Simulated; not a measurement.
**Pt (fcc): relaxation for a chemical potential**

Aim: the relaxed structure and energy per atom of Pt (fcc), a reference for formation energies.

Method: plane-wave PAW DFT, PBEsol; relaxation of a reference phase for chemical potentials; PAW set soft_1.

The experiments to compare with:

For Pt, fcc (Pt in the cooled residue of the platinate partly decomposed at about 960 C), “Crystal structure of Nd10.67Pt4O24, a new neodymium platinate” (2024, arxiv:2412.16732) gives, by powder X-ray diffraction, Rietveld: lattice constant a (a, cubic cell) 3.9227 ± 0.0002 Å [Pt in a mixed-phase decomposition product after thermogravimetry; sample displacement …].

## 1. The structure

Symmetry: Fm-3m, No. 225, cubic system. Conventional cell: a = 3.923 Å, b = 3.923 Å, c = 3.923 Å, α = 90.00°, β = 90.00°, γ = 90.00°. Nearest to Pt lie 12 Pt at 2.77 Å.

Structure file:

```cif
data_structure
_symmetry_space_group_name_H-M 'Fm-3m'
_symmetry_Int_Tables_number 225
_cell_length_a 3.9231
_cell_length_b 3.9231
_cell_length_c 3.9231
_cell_angle_alpha 90.000
_cell_angle_beta 90.000
_cell_angle_gamma 90.000
_cell_volume 60.38
loop_
_atom_site_label
_atom_site_type_symbol
_atom_site_symmetry_multiplicity
_atom_site_Wyckoff_symbol
_atom_site_fract_x
_atom_site_fract_y
_atom_site_fract_z
_atom_site_occupancy
Pt1 Pt 4 a 0.00000 0.00000 0.00000 1
```

## 2. Reference phase

Lattice and positions are set free, within the symmetry that the program keeps.

File Pt.pbesol/input.yaml:

```yaml
crystal:
  lattice:
    - [0.0, 1.96155, 1.96155]
    - [1.96155, 0.0, 1.96155]
    - [1.96155, 1.96155, 0.0]
  atoms:
    - { symbol: Pt, position: [0.0, 0.0, 0.0] }
basis:
  ecutwfc: 420
  xc_grid: 2
hamiltonian:
  xc: pbesol
  pseudopotentials: { kind: paw, paw: { folder: soft_1 }, xc_functional: pbe }
kpoints:
  mp_grid: { grid: [17, 17, 17] }
scf:
  occupations: { method: fermi_dirac, width: 0.05 }
  max_iter: 150
output:
  forces: true
  stress: true
relax:
  f_tol: 0.01
  max_steps: 60
  cell: {}
checkpoint:
  write: "../Pt.pbesol.run"
  compress: false
  write_wavefunctions: false
  write_every: 100000
```

Started as:

```sh
> dft run input.yaml --threads 4 --pin off --max-ram 13189MiB --backend cpu --events-out ev --progress --plain --runs-dir out
```

Numbers of over 12 decimals in the logs are rounded to 6 here.

Output:

```text
[... repeated set-up lines and file paths are left out, and long positions are rounded to six places ...]
Engine: dft, aarch64-unknown-linux-gnu
Pseudopotentials: kind: paw
Pseudopotential: Pt, paw, valence charge 18, recommended cutoff 420 eV (normal), soft_1/Pt.paw
Functional definition: PBEsol
  exchange = pbesol_x
  correlation = pbesol_c
Crystal: 1 atoms, lattice volume = 15.095 Å³
Basis set: ecut = 420 eV, 283 PW (Γ), exchange–correlation on 40×40×40 points (8 copies of the dense FFT grid, shifted against one another)
Bands: 13, of which v1, the nominal top of the filled ones, is band 9 counted from 1 (8 counted from 0)
Symmetry: 48 space group operations
Space group: Fm-3m (ITA 225), of the structure as read, at distance tolerance 2.5e-5 Å
k-points: 165 of 4913
Non-local potential: Pt, projectors of the file, l = 0: 3, l = 1: 2, l = 2: 2, l = 3: 1
PAW form: soft (Blöchl's): semilocal exchange-correlation on the pseudo side does not see the compensation charge
PAW frozen core: Pt, regenerated for the run's functional, and the local potential with it (the file was generated under x = pbe(κ = 0.804, μ = 0.219515), c = pbe(β = 0.066725))
PAW one-centre angular grid: Pt, 590 points (default); XC on 64 Gauss nodes
Initial density: superposition of atomic densities (chi_scale 0.1, normalization cell)
Initial wavefunctions: pseudopotential atomic-orbital guess
Functional: x = pbesol(κ = 0.804, μ = 0.123457), c = pbesol(β = 0.046)
SCF iter   1: F=—  HF=-12385.808164 eV  |F-HF|=—  |Δ(HF+E_count)|=         —  Δρ=9.24e-2  dr2=1.23e0  ethr=3.10e-3  ⟨swp⟩=5.0  Hψ=11108  notcnv=0
preconditioner: auto → none  [metal: Δε(μ)=0.018 eV  Ē_g=13.914 eV  σ=0.050 eV  W_gap=0.09  n_scr=8 (ndim 8)  ℏωp=30.2 eV  f_vac=0.000  D(μ)=1.81/eV (n_scr^D=26)  sad-step TF]
SCF iter   2: F=—  HF=-12385.467512 eV  |F-HF|=—  |Δ(HF+E_count)|=   3.41e-1  Δρ=4.25e-2  dr2=2.43e-1  ethr=3.10e-3  ⟨swp⟩=2.2  Hψ=4215  notcnv=0  defer=1
SCF iter   3: F=—  HF=-12385.394281 eV  |F-HF|=—  |Δ(HF+E_count)|=   7.32e-2  Δρ=4.98e-3  dr2=1.33e-3  ethr=1.35e-3  ⟨swp⟩=2.1  Hψ=3530  notcnv=0
SCF iter   4: F=—  HF=-12385.395211 eV  |F-HF|=—  |Δ(HF+E_count)|=   9.30e-4  Δρ=1.52e-4  dr2=1.91e-6  ethr=7.40e-6  ⟨swp⟩=2.2  Hψ=3710  notcnv=0
SCF iter   5: F=—  HF=-12385.395214 eV  |F-HF|=—  |Δ(HF+E_count)|=   3.18e-6  Δρ=8.56e-5  dr2=9.69e-7  ethr=5.56e-10  ⟨swp⟩=5.0  Hψ=8082  notcnv=0
SCF iter   6: F=-12385.395214 eV  HF=-12385.395214 eV  |F-HF|=2.92e-8  |Δ(HF+E_count)|=   3.04e-7  Δρ=1.71e-5  dr2=3.68e-8  ethr=5.56e-10  ⟨swp⟩=3.0  Hψ=8059  notcnv=0
SCF 1 converged in 6 iterations: F = -12385.395214 eV  dr2 = 3.68e-8
  greatest PAW one-centre occupation: 1.000 electrons in one spin orbital (limit 2), on the Pt atom at site 0 (counted from 0), in its partial waves of l = 0
relax step   1: F+E_penalty+E_count = -12385.39521397 eV  Δ(F+E_penalty+E_count) = +0.000e0 eV  max|allowed force component| = 0.000e0 eV/Å  Δτ_max = 0.0000 Å  P = -1.101 GPa  Ω = 15.095 Å³  (6 SCF iters, dr2 threshold 1.00e-7 eV, accepted)
[... the SCF cycles and remarks between the steps are left out from here to the last step ...]
relax step   2: F+E_penalty+E_count = -12385.39481993 eV  Δ(F+E_penalty+E_count) = +3.940e-4 eV  max|allowed force component| = 0.000e0 eV/Å  Δτ_max = 0.0000 Å  P = +2.047 GPa  Ω = 14.931 Å³  energy of the carried Pulay correction = +6.939e-5 eV  (4 SCF iters, dr2 threshold 1.00e-7 eV, rejected (line search))
relax step   3: F+E_penalty+E_count = -12385.39543989 eV  Δ(F+E_penalty+E_count) = -2.259e-4 eV  max|allowed force component| = 0.000e0 eV/Å  Δτ_max = 0.0000 Å  P = -0.017 GPa  Ω = 15.037 Å³  energy of the carried Pulay correction = +2.436e-5 eV  (5 SCF iters, accepted)
Initial wavefunctions: pseudopotential atomic-orbital guess (no wavefunctions were taken with the density)
iter 1 solved again at ethr=4.84e-8 eV; its pass at ethr=3.10e-3 eV (dr2=8.72e-6 eV) is discarded
SCF iter   1: F=—  HF=-12385.395410 eV  |F-HF|=—  |Δ(HF+E_count)|=         —  Δρ=1.26e-5  dr2=4.30e-9  ethr=4.84e-8  ⟨swp⟩=3.0  Hψ=17040  notcnv=0
SCF iter   2: F=—  HF=-12385.395409 eV  |F-HF|=—  |Δ(HF+E_count)|=   2.51e-7  Δρ=5.83e-6  dr2=8.36e-10  ethr=2.39e-11  ⟨swp⟩=2.1  Hψ=3577  notcnv=0
SCF iter   3: F=—  HF=-12385.395409 eV  |F-HF|=—  |Δ(HF+E_count)|=  2.87e-10  Δρ=1.29e-6  dr2=1.38e-10  ethr=4.65e-12  ⟨swp⟩=2.5  Hψ=3533  notcnv=0
SCF iter   4: F=-12385.395409 eV  HF=-12385.395409 eV  |F-HF|=1.82e-12  |Δ(HF+E_count)|=  2.00e-11  Δρ=2.64e-7  dr2=2.26e-12  ethr=1.00e-12  ⟨swp⟩=3.3  Hψ=9206  notcnv=0
SCF 4 converged in 4 iterations: F = -12385.395409 eV  dr2 = 2.26e-12
relax step   4: F+E_penalty+E_count = -12385.39540943 eV  Δ(F+E_penalty+E_count) = +3.047e-5 eV  max|allowed force component| = 0.000e0 eV/Å  Δτ_max = 0.0000 Å  P = -0.014 GPa  Ω = 15.037 Å³  stress off target by 1.38e-2 GPa  SCF on the basis re-selected at this cell (its energy is not comparable with the rows above)  (4 SCF iters)
basis re-selected at this cell: Δ(F+E_penalty+E_count) = +3.047e-5 eV, ΔP = +0.003 GPa vs the last step (what re-selecting the basis moved, of the pressure what is left beyond the Pulay correction that the steps carried, after the strain that the cell walked [...]
SCF converged after 4 iterations
Free energy (F): -12385.395409 eV
Harris-Foulkes:  -12385.395409 eV  (|F-HF|=1.82e-12)
Internal energy: -12385.380664 eV  (E = F + TS)
E sigma→0 (E₀):  -12385.388037 eV
Entropy (-TS):   -0.014745 eV (-14.745 meV/atom)
Fermi energy:    23.313696 eV
--- Per-component energies (eV) ---
  E_band       = -130.603838
  E_kinetic    = 596.940529
  E_local      = -1422.440631  (includes V_loc(G=0)·N_el)
  E_nonlocal   = 207.142714
  E_hartree    = 539.386169
  E_xc         = -231.137202
  E_vxc        = -271.069978  (∫ρ·V_xc dr)
  E_paw        = -9345.848491  (= ΣΔE_a)
  E_vpaw       = -319.949905  (= ΣTr[D̂ρ^β])
  E_aug_tail   = 0.001109  (compensation charges beyond the density's cutoff)
  E_ewald      = -2729.711892
  E_core_change = 0.287031  (= ΣΔE_core)
  E_smearing   = -0.014745  (= −TS)
  E_closure    = 0.000000  (closes the sum)
  Σ components = -12385.395409   (vs F -12385.395409, Δ=0.00e0)
--- Forces (eV/Å), atoms counted from 1 ---
  atom   1  Pt    -0.00000000     0.00000000     0.00000000
  max |Σ_I F_I| component: 2.05e-32 eV/Å
--- Stress (GPa, compression-positive) ---
       -0.013770      -0.000000      -0.000000
       -0.000000      -0.013770      -0.000000
       -0.000000      -0.000000      -0.013770
  P = ⅓ Tr σ = -0.0138 GPa (-0.138 kbar)
--- Relaxed structure (3 steps of the walk, 2 accepted, 1 SCFs on fresh bases) ---
  F+E_penalty+E_count = -12385.39540943 eV   max|allowed force component| = 0.000e0 eV/Å   (the final SCF, on the basis selected at the relaxed cell)
  cell:  # Å, volume = 15.0373 Å³
    - [0, 1.959053, 1.959053]
    - [1.959053, 0, 1.959053]
    - [1.959053, 1.959053, 0]
  atoms:
    - { symbol: Pt, position: [0.0, 0.0, 0.0] }
```

Elapsed: 2.7 s, on 4 threads of Arm Neoverse V1, shared host; peak memory 0.3 GiB; 7.7 s of CPU time.

Relaxation path:

| step | energy less that of the first step (eV) | largest force component (eV/Å) | pressure (GPa) | volume (Å³) |
| --- | --- | --- | --- | --- |
| 1 | 0.0000 | 0.0000 | -1.10 | 15.09 |
| 2 | 0.0004 | 0.0000 | 2.05 | 14.93 |
| 3 | -0.0002 | 0.0000 | -0.02 | 15.04 |
| 4* | -0.0002 | 0.0000 | -0.01 | 15.04 |

Relaxation steps marked * repeat the geometry before them on a plane-wave basis chosen anew for their cell, so energy and pressure can jump there. Relaxation step 2 was tried and not accepted.

| conventional cell, symmetrised | before | after | change |
| --- | --- | --- | --- |
| a (Å) | 3.923 | 3.918 | -0.1 % |
| b (Å) | 3.923 | 3.918 | -0.1 % |
| c (Å) | 3.923 | 3.918 | -0.1 % |
| volume (Å³/atom) | 15.09 | 15.04 | -0.4 % |

Final coordinates:

```xyz
1
Lattice="0.0000 1.9591 1.9591 1.9591 0.0000 1.9591 1.9591 1.9591 0.0000" Properties=species:S:1:pos:R:3 pbc="T T T"
Pt    0.0000    0.0000    0.0000
```

Numbers from this step:

```yaml
energy_per_atom_on_the_program_s_zero: -12385.3880 eV
```

The cell shrank by 0.4 % in volume.

## 3. Outcome

| Item | Value |
| --- | --- |
| volume per atom, start and end | 15.09 and 15.04 Å³ |
| cell vectors at the end, lengths | 2.771, 2.771, 2.771 Å |

The cell shrank by 0.4 % in volume. The energy per atom is on the program's own zero and has a meaning only in differences between runs alike.

Calculation against experiment:

```
              quantity  measured          PBEsol
lattice constant a (Å)    3.9227  3.918 (-0.1 %)
```

Measured values from arxiv:2412.16732 (2024).

Verdict: The lattice constant a is off by -0.1 %: good agreement. The grades are ours: good and fair within 0.7 and 1.5 % for the lattice constant a. Zero-point motion and thermal expansion are not in the computed lattice constants.

[Logs are printed without paths, hosts, clocks, repeated set-up lines and the standing remarks that a program may print on its own settings, such as how far it seeks lower states.]

[Elemental Th, Pa, Ac and Ra were run at their measured lattice, without relaxation.]

[Hosts, paths, dates, database ids (printed as entryN), source tags and the programs' standing remarks are cut or masked in the printed files.]
